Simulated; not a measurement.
# Bands, cutoff and cost in G0W0 for MgSiP2 (I-42d)

How do accuracy and time trade against each other in G0W0 on MgSiP2 (I-42d)?

Main program and level: unnamed code; G0W0 on LDA, plane waves, PAW; PAW set soft_1.

## (1) The starting structure

The structure is tetragonal, space group I-42d (No. 122). The conventional cell has a = 5.721 Å, b = 5.721 Å, c = 10.095 Å, α = 90.00°, β = 90.00°, γ = 90.00°. Mg has 4 P at 2.54 Å nearest. Nearest to Si lie 4 P at 2.25 Å. Nearest to P lie 2 Si at 2.25 Å and 2 Mg at 2.54 Å. Farther neighbours are not listed.

Geometry: measured cell, ions relaxed with LDA. The runs that relaxed it are not among those shown.

## (2) 161 empty bands, screening to 57 eV

G0W0 replaces the xc potential by the self-energy, built once from these orbitals. Only a window of levels is corrected, while the sums run over the empty bands that the input names. This step takes PAW set soft_1 files.

File input.yaml:

```yaml
crystal:
  lattice:
    - [-2.8605, 2.8605, 5.0475]
    - [2.8605, -2.8605, 5.0475]
    - [2.8605, 2.8605, -5.0475]
  atoms:
    - { symbol: Mg, position: [0.5, 0.5, 0.0] }
    - { symbol: Mg, position: [0.25, 0.75, 0.5] }
    - { symbol: Si, position: [0.0, 0.0, 0.0] }
    - { symbol: Si, position: [0.75, 0.25, 0.5] }
    - { symbol: P, position: [0.375, 0.3328759086, 0.4578759086] }
    - { symbol: P, position: [0.6671240914, 0.125, 1.0421240914] }
    - { symbol: P, position: [0.875, 0.9171240914, 0.5421240914] }
    - { symbol: P, position: [0.0828759086, 0.625, -0.0421240914] }
kpoints:
  mp_grid: { grid: [4, 4, 4] }
hamiltonian:
  xc: lda
  pseudopotentials: { kind: paw, paw: { folder: soft_1 }, xc_functional: pbe }
scf:
  occupations: { method: fixed }
gw:
  n_empty_bands: 161
  ecut_chi: 57
  qp_bands: [v2, c2]
  qp_kpoints: band_edges
  screening: { model: contour_deformation }
```

The run is started by

```console
$ dft run input.yaml --threads 24 --pin off --max-ram 110592MiB --backend cuda --events-out ev --progress --plain --runs-dir out --devices 1 --max-vram 157GiB
```

Numbers of over 12 decimals in the logs are rounded to 6 here.

Log:

```text
GPUs: using 1 of 1 available (devices: 1).
Engine: dft, aarch64-unknown-linux-gnu
Pseudopotentials: kind: paw
Pseudopotential: Mg, paw, valence charge 10, recommended cutoff 420 eV (normal), soft_1/Mg.paw
Pseudopotential: Si, paw, valence charge 4, recommended cutoff 420 eV (normal), soft_1/Si.paw
Pseudopotential: P, paw, valence charge 5, recommended cutoff 420 eV (normal), soft_1/P.paw
Functional definition: SPW92
  exchange = slater_x
  correlation = pw_c
[...]
Crystal: 8 atoms, lattice volume = 165.204 Å³
Basis set: ecut = 420 eV, 3249 PW (Γ)
Bands: 32, of which v1, the nominal top of the filled ones, is band 24 counted from 1 (23 counted from 0)
Symmetry: 8 space group operations
Space group: I-42d (ITA 122), of the structure as read, at distance tolerance 5.5e-5 Å
k-points: 13 of 64 (time reversal used)
Non-local potential: Mg, projectors of the file, l = 0: 3, l = 1: 2, l = 2: 1
Non-local potential: Si, projectors of the file, l = 0: 2, l = 1: 2, l = 2: 1
Non-local potential: P, projectors of the file, l = 0: 2, l = 1: 2, l = 2: 1
PAW form: soft (Blöchl's): semilocal exchange-correlation on the pseudo side does not see the compensation charge
PAW frozen core: Mg, regenerated for the run's functional, and the local potential with it (the file was generated under x = pbe(κ = 0.804, μ = 0.219515), c = pbe(β = 0.066725))
PAW frozen core: Si, regenerated for the run's functional, and the local potential with it (the file was generated under x = pbe(κ = 0.804, μ = 0.219515), c = pbe(β = 0.066725))
PAW frozen core: P, regenerated for the run's functional, and the local potential with it (the file was generated under x = pbe(κ = 0.804, μ = 0.219515), c = pbe(β = 0.066725))
PAW one-centre angular grid: Mg, 110 points (default); XC on 64 Gauss nodes
PAW one-centre angular grid: Si, 110 points (default); XC on 64 Gauss nodes
PAW one-centre angular grid: P, 110 points (default); XC on 64 Gauss nodes
Initial density: superposition of atomic densities (chi_scale 0.1, normalization cell, long waves kept (reshape's long-wave potential 0.02 eV rms))
Initial wavefunctions: pseudopotential atomic-orbital guess
[...]
Functional: x = slater, c = lda
SCF iter   1: F=—  HF=-7928.883053 eV  |F-HF|=—  |Δ(HF+E_count)|=         —  Δρ=4.28e-2  dr2=3.57e0  ethr=3.10e-3  ⟨swp⟩=5.7  Hψ=1807  notcnv=0  defer=68
preconditioner: auto → Resta (q_TF=auto, 2.220 Å⁻¹)  ε∞=4.5  [insulator: Δε(μ)=1.670 eV  Ē_g=8.679 eV  n_scr=34 (ndim 8)  ℏωp=16.3 eV  f_vac=0.000  ε∞_Penn≈4.5]
SCF iter   2: F=—  HF=-7928.008358 eV  |F-HF|=—  |Δ(HF+E_count)|=   8.75e-1  Δρ=2.26e-2  dr2=8.70e-1  ethr=3.10e-3  ⟨swp⟩=2.4  Hψ=748  notcnv=0  defer=48
SCF iter   3: F=—  HF=-7927.769574 eV  |F-HF|=—  |Δ(HF+E_count)|=   2.39e-1  Δρ=3.46e-3  dr2=2.86e-2  ethr=1.81e-3  ⟨swp⟩=2.5  Hψ=595  notcnv=0  defer=72
SCF iter   4: F=—  HF=-7927.766773 eV  |F-HF|=—  |Δ(HF+E_count)|=   2.80e-3  Δρ=9.56e-4  dr2=1.38e-3  ethr=5.95e-5  ⟨swp⟩=3.1  Hψ=638  notcnv=0  defer=78
SCF iter   5: F=—  HF=-7927.767117 eV  |F-HF|=—  |Δ(HF+E_count)|=   3.43e-4  Δρ=1.63e-4  dr2=7.09e-5  ethr=2.87e-6  ⟨swp⟩=2.0  Hψ=577  notcnv=0  defer=78
SCF iter   6: F=—  HF=-7927.767105 eV  |F-HF|=—  |Δ(HF+E_count)|=   1.15e-5  Δρ=3.05e-5  dr2=1.27e-6  ethr=1.48e-7  ⟨swp⟩=2.1  Hψ=634  notcnv=0  defer=78
SCF iter   7: F=—  HF=-7927.767105 eV  |F-HF|=—  |Δ(HF+E_count)|=   1.17e-7  Δρ=9.00e-6  dr2=1.41e-7  ethr=2.08e-10  ⟨swp⟩=15.4  Hψ=2607  notcnv=0
SCF iter   8: F=-7927.767105 eV  HF=-7927.767105 eV  |F-HF|=4.37e-10  |Δ(HF+E_count)|=  7.84e-10  Δρ=1.81e-6  dr2=5.40e-9  ethr=2.08e-10  ⟨swp⟩=2.0  Hψ=780  notcnv=0
SCF 1 converged in 8 iterations: F = -7927.767105 eV  dr2 = 5.40e-9
  greatest PAW one-centre occupation: 1.000 electrons in one spin orbital (limit 2), on the Mg atom at site 1 (counted from 0), in its partial waves of l = 1
[...]
NSCF: frozen V_eff on 13 k-points, pencils in batches of 32, up to order 128
the band table was solved once the SCF had ended and its energy, with any forces and stress, was formed, with the checks that follow a solve (2003 applications of the Hamiltonian). They found nothing against the state; the energy, forces and stress were not computed again (output.eigenvalues in the input reference)
[...]
NSCF: frozen V_eff on 13 k-points
G₀W₀ screening: q 1/13
[... further progress lines ...]
[...]
NSCF: frozen V_eff on 1 k-points
[...]
NSCF: frozen V_eff on 1 k-points
SCF converged after 8 iterations
Free energy (F): -7927.767105 eV
Harris-Foulkes:  -7927.767105 eV  (|F-HF|=4.37e-10)
Internal energy: -7927.767105 eV  (E = F + TS)
E sigma→0 (E₀):  -7927.767105 eV
Fermi energy:    5.225601 eV
--- Per-component energies (eV) ---
  E_band       = -698.291147
  E_kinetic    = 501.122462
  E_local      = -4096.749750  (includes V_loc(G=0)·N_el)
  E_nonlocal   = 572.637130
  E_hartree    = 1430.844077
  E_xc         = -455.062673
  E_vxc        = -411.728712  (∫ρ·V_xc dr)
  E_paw        = -3646.544087  (= ΣΔE_a)
  E_vpaw       = -125.258492  (= ΣTr[D̂ρ^β])
  E_aug_tail   = -0.000197  (compensation charges beyond the density's cutoff)
  E_ewald      = -2234.953094
  E_core_change = 0.939027  (= ΣΔE_core)
  E_smearing   = -0.000000  (= −TS)
  E_closure    = -0.000000  (closes the sum)
  Σ components = -7927.767105   (vs F -7927.767105, Δ=0.00e0)
--- Band table (eV; the first three rows and the last of 13) ---
  k-point 0: bands = [... 20 lower, 3.4560, 4.9023, 4.9023, 5.2256, 6.3788, 7.4325, 7.9918, 8.9971, ... 4 higher]
  k-point 1: bands = [... 20 lower, 3.6923, 4.2088, 4.3445, 4.7224, 7.1770, 8.2657, 8.9197, 9.0631, ... 4 higher]
  k-point 2: bands = [... 20 lower, 4.3115, 4.3115, 4.8290, 4.8290, 7.4395, 7.4395, 8.4639, 8.4639, ... 4 higher]
  k-point 12: bands = [... 20 lower, 3.3165, 3.3165, 4.6180, 4.6180, 7.0495, 7.0495, 7.0931, 7.0931, ... 4 higher]
--- G₀W₀: contour deformation, 7 samples at zero and on the imaginary axis and 1 off it, 64 q-points, 161 empty bands' worth ---
  eigenvalues of the whole cell's RPA ε∞ on this k-mesh (on a slab, of 1 + 4πα/V) = 8.5813, 8.5813, 8.8300; static W/v taken at q = 0 is 0.115468
  bands read: the sum over 185 bands ends inside a degenerate multiplet in 4 slots, whose members it reads at an even weight; the widest, k=2: bands 185 to 186 (counted from 1) at 1/2 each
  gw.qp_kpoints: band_edges: 9 of 13 stored k-points solved, in 1 pass; an edge of the gap read off the rows below is read off those points alone
    valence top: of the k-points left out ik 5 came nearest to being solved in a further pass, in band 24 (counted from 1, as in the quasiparticle table): it holds the edge there only if its correction is more favourable than any solved in that band by at least 0.565 eV; those differ by 0.138 eV
    conduction bottom: of the k-points left out ik 8 came nearest to being solved in a further pass, in band 25 (counted from 1, as in the quasiparticle table): it holds the edge there only if its correction is more favourable than any solved in that band by at least 0.884 eV; those differ by 0.244 eV
    ik  band        ε_KS         Σx   Σc(E_QP)       V_xc       Z   E_QP_lin       E_QP  E_QP is
     0    23      4.9023   -15.6362     1.7105   -13.8529  0.7551     4.8294     4.8295  root
     0    24      5.2256   -15.4421     1.6091   -13.7792  0.7558     5.1719     5.1719  root
     0    25      6.3788    -5.5055    -3.4283    -9.3671  0.7844     6.8141     6.8121  root
     0    26      7.4325    -6.1322    -3.6842   -10.4164  0.7801     8.0372     8.0325  root
     1    23      4.3445   -14.8811     1.7960   -12.9593  0.7476     4.2185     4.2187  root
     1    24      4.7224   -15.4003     1.7919   -13.4949  0.7511     4.6087     4.6089  root
     1    25      7.1770    -5.8632    -3.6263   -10.0036  0.7795     7.6944     7.6910  root
     1    26      8.2657    -8.3551    -3.9590   -13.0940  0.7599     9.0559     9.0455  root
     2    23      4.8290   -15.2835     1.8145   -13.3362  0.7490     4.6961     4.6964  root
     2    24      4.8290   -15.2835     1.8145   -13.3362  0.7490     4.6961     4.6964  root
     2    25      7.4395    -7.6348    -3.6476   -11.9547  0.7733     8.1177     8.1118  root
     2    26      7.4395    -7.6348    -3.6476   -11.9547  0.7733     8.1177     8.1118  root
     3    23      4.6292   -15.1411     1.7460   -13.2804  0.7513     4.5144     4.5146  root
     3    24      4.9408   -15.3025     1.6836   -13.5351  0.7533     4.8569     4.8570  root
     3    25      7.3493    -5.8890    -3.6417   -10.0273  0.7772     7.8492     7.8459  root
     3    26      8.0144    -7.1968    -3.7478   -11.5905  0.7690     8.6665     8.6602  root
     4    23      4.6212   -15.3273     1.8505   -13.3429  0.7482     4.4870     4.4873  root
     4    24      4.7740   -15.0795     1.7929   -13.1483  0.7490     4.6355     4.6358  root
     4    25      7.7610    -7.6247    -3.7390   -12.0413  0.7683     8.4452     8.4386  root
     4    26      7.9583    -7.5364    -3.7890   -12.0066  0.7680     8.6466     8.6395  root
     6    23      4.6540   -15.2340     1.8397   -13.2532  0.7485     4.5127     4.5130  root
     6    24      4.9389   -15.3476     1.7301   -13.5193  0.7520     4.8407     4.8408  root
     6    25      7.4303    -6.6914    -3.6555   -10.9389  0.7747     8.0268     8.0222  root
     6    26      7.5613    -7.0333    -3.7192   -11.3938  0.7744     8.2082     8.2026  root
[...]
10    23      4.5721   -15.2711     1.8353   -13.3047  0.7485     4.4408     4.4410  root
    10    24      4.9145   -15.0355     1.7468   -13.1549  0.7501     4.7805     4.7807  root
    10    25      7.4494    -7.0234    -3.6996   -11.3522  0.7726     8.0839     8.0786  root
    10    26      8.3042    -6.8928    -3.9672   -11.5335  0.7679     8.9850     8.9776  root
    12    23      4.6180   -15.1318     1.9601   -12.9803  0.7447     4.4260     4.4266  root
    12    24      4.6180   -15.1318     1.9601   -12.9803  0.7447     4.4260     4.4266  root
    12    25      7.0495    -6.0666    -3.5147   -10.0697  0.7815     7.5409     7.5381  root
    12    26      7.0495    -6.0666    -3.5147   -10.0697  0.7815     7.5409     7.5381  root
```

The job ended after 3.6 s (1 × NVIDIA GB200 with 24 threads of Arm Neoverse V2, shared host; peak memory 1.4 GiB).

Reading the cycles: dr2 is the Hartree energy of the density residual (eV), the measure of convergence; HF is the Harris–Foulkes estimate of the energy, which meets the free energy F at convergence.

This step gave:

- bands summed: 185
- RPA ε∞ on this mesh (eigenvalues): 8.581, 8.581, 8.830
- plane waves in the screening matrix: 155
- q-points in the mesh: 64
- G0W0 gap on the mesh: 1.640 eV
- k of the valence top: 0, 0, 0
- k of the conduction bottom: 0, 0, 0
- starting gap on the mesh: 1.153 eV
- Z at the valence top: 0.7558
- Z at the conduction bottom: 0.7844
- least direct G0W0 gap on the computed points: 1.640 eV

The gap on the mesh goes from 1.15 eV to 1.64 eV, a correction of +0.49 eV. Between the two edge states, bare exchange in place of the xc potential would open the gap by 5.52 eV, and correlation takes back 5.04 eV.

## (3) 456 empty bands, screening to 114 eV

Bands and screening cutoff are moved together, since each hides the error of the other.

Edit input.yaml of step 2 so:

```diff
@@ -22,4 +22,4 @@
 gw:
-  n_empty_bands: 161
-  ecut_chi: 57
+  n_empty_bands: 456
+  ecut_chi: 114
   qp_bands: [v2, c2]
```

Log:

```text
GPUs: using 1 of 1 available (devices: 1).
[...]
Crystal: 8 atoms, lattice volume = 165.204 Å³
Basis set: ecut = 420 eV, 3249 PW (Γ)
Bands: 32, of which v1, the nominal top of the filled ones, is band 24 counted from 1 (23 counted from 0)
Symmetry: 8 space group operations
[...]
k-points: 13 of 64 (time reversal used)
[...]
SCF iter   1: F=—  HF=-7928.883053 eV  |F-HF|=—  |Δ(HF+E_count)|=         —  Δρ=4.28e-2  dr2=3.57e0  ethr=3.10e-3  ⟨swp⟩=5.7  Hψ=1807  notcnv=0  defer=68
[...]
SCF iter   8: F=-7927.767105 eV  HF=-7927.767105 eV  |F-HF|=4.37e-10  |Δ(HF+E_count)|=  7.84e-10  Δρ=1.81e-6  dr2=5.40e-9  ethr=2.08e-10  ⟨swp⟩=2.0  Hψ=780  notcnv=0
SCF 1 converged in 8 iterations: F = -7927.767105 eV  dr2 = 5.40e-9
[...]
NSCF: frozen V_eff on 13 k-points, pencils in batches of 32, up to order 128
[...]
NSCF: frozen V_eff on 13 k-points
G₀W₀ screening: q 1/13
[... further progress lines ...]
[...]
SCF converged after 8 iterations
Free energy (F): -7927.767105 eV
[...]
Internal energy: -7927.767105 eV  (E = F + TS)
E sigma→0 (E₀):  -7927.767105 eV
Fermi energy:    5.225601 eV
[...]
--- Band table (eV; the first three rows and the last of 13) ---
  k-point 0: bands = [... 20 lower, 3.4560, 4.9023, 4.9023, 5.2256, 6.3788, 7.4325, 7.9918, 8.9971, ... 4 higher]
  k-point 1: bands = [... 20 lower, 3.6923, 4.2088, 4.3445, 4.7224, 7.1770, 8.2657, 8.9197, 9.0631, ... 4 higher]
  k-point 2: bands = [... 20 lower, 4.3115, 4.3115, 4.8290, 4.8290, 7.4395, 7.4395, 8.4639, 8.4639, ... 4 higher]
  k-point 12: bands = [... 20 lower, 3.3165, 3.3165, 4.6180, 4.6180, 7.0495, 7.0495, 7.0931, 7.0931, ... 4 higher]
[...]
0    23      4.9023   -15.6362     1.3495   -13.8529  0.7504     4.4659     4.4684  root
     0    24      5.2256   -15.4421     1.2453   -13.7792  0.7508     4.8059     4.8081  root
     0    25      6.3788    -5.5055    -3.5909    -9.3671  0.7829     6.6502     6.6494  root
     0    26      7.4325    -6.1322    -3.8872   -10.4164  0.7783     7.8315     7.8295  root
     1    23      4.3445   -14.8811     1.4885   -12.9593  0.7436     3.9081     3.9112  root
     1    24      4.7224   -15.4003     1.4542   -13.4949  0.7467     4.2682     4.2712  root
     1    25      7.1770    -5.8632    -3.8158   -10.0036  0.7776     7.5029     7.5016  root
     1    26      8.2657    -8.3551    -4.2522   -13.0940  0.7559     8.7562     8.7524  root
[...]
12    23      4.6180   -15.1318     1.6576   -12.9803  0.7407     4.1201     4.1242  root
    12    24      4.6180   -15.1318     1.6576   -12.9803  0.7407     4.1201     4.1242  root
    12    25      7.0495    -6.0666    -3.7119   -10.0697  0.7795     7.3418     7.3408  root
    12    26      7.0495    -6.0666    -3.7119   -10.0697  0.7795     7.3418     7.3408  root
```

It took 7.6 s on 1 × NVIDIA GB200 with 24 threads; peak memory 2.2 GiB.

Numbers from this step:

| Quantity | Value |
| --- | --- |
| bands summed | 480 |
| RPA ε∞ on this mesh (eigenvalues) | 8.489, 8.489, 8.703 |
| plane waves in the screening matrix | 437 |
| q-points in the mesh | 64 |
| G0W0 gap on the mesh | 1.841 eV |
| k of the valence top | 0, 0, 0 |
| k of the conduction bottom | 0, 0, 0 |
| starting gap on the mesh | 1.153 eV |
| Z at the valence top | 0.7508 |
| Z at the conduction bottom | 0.7829 |
| least direct G0W0 gap on the computed points | 1.841 eV |

Against the run with 4×4×4 mesh, 161 empty bands, screening to 57 eV, PAW set soft_1 files, the gap moves by +0.20 eV.

## (4) 982 empty bands, screening to 190 eV

Edit input.yaml of step 3 so:

```diff
@@ -22,4 +22,4 @@
 gw:
-  n_empty_bands: 456
-  ecut_chi: 114
+  n_empty_bands: 982
+  ecut_chi: 190.0
   qp_bands: [v2, c2]
```

Log:

```text
GPUs: using 1 of 1 available (devices: 1).
[...]
Crystal: 8 atoms, lattice volume = 165.204 Å³
Basis set: ecut = 420 eV, 3249 PW (Γ)
Bands: 32, of which v1, the nominal top of the filled ones, is band 24 counted from 1 (23 counted from 0)
Symmetry: 8 space group operations
[...]
k-points: 13 of 64 (time reversal used)
[...]
1    26      8.2657    -8.3551    -4.3632   -13.0940  0.7554     8.6436     8.6414  root
[...]
12    23      4.6180   -15.1318     1.5472   -12.9803  0.7400     4.0075     4.0138  root
    12    24      4.6180   -15.1318     1.5472   -12.9803  0.7400     4.0075     4.0138  root
    12    25      7.0495    -6.0666    -3.7807   -10.0697  0.7791     7.2726     7.2720  root
    12    26      7.0495    -6.0666    -3.7807   -10.0697  0.7791     7.2726     7.2720  root
[key lines of the parts left out:]
SCF converged after 8 iterations
Free energy (F): -7927.767105 eV
Fermi energy:    5.225601 eV
```

Wall time 27 s (1 × NVIDIA GB200 with 24 threads); peak memory 3.8 GiB; 87 s of CPU time.

This step gave:

```yaml
bands_summed: 1006
rpa_eps_infinity_on_this_mesh_eigenvalues: 8.489, 8.489, 8.702
plane_waves_in_the_screening_matrix: 1023
g0w0_gap_on_the_mesh: 1.930 eV
k_of_the_valence_top: 0, 0, 0
k_of_the_conduction_bottom: 0, 0, 0
starting_gap_on_the_mesh: 1.153 eV
least_direct_g0w0_gap_on_the_computed_points: 1.930 eV
```

Against the run with 4×4×4 mesh, 456 empty bands, screening to 114 eV, PAW set soft_1 files, the gap moves by +0.09 eV.

(Part 1 of 2 ends here.)

[Paths, hosts, dates, memory and timing lines, banners, echoed tables and standing remarks are left out of the program output.]

[Logs are printed without paths, hosts, clocks, repeated set-up lines and the standing remarks that a program may print on its own settings, such as how far it seeks lower states.]

[Runs of the session that timed out or met a known fault of the program may be left out.]

[Cells called generated may have been cut or substituted from an entry of the Crystallography Open Database or the Materials Project.]

[Hosts, paths, dates, database ids (printed as entryN), source tags and the programs' standing remarks are cut or masked in the printed files.]
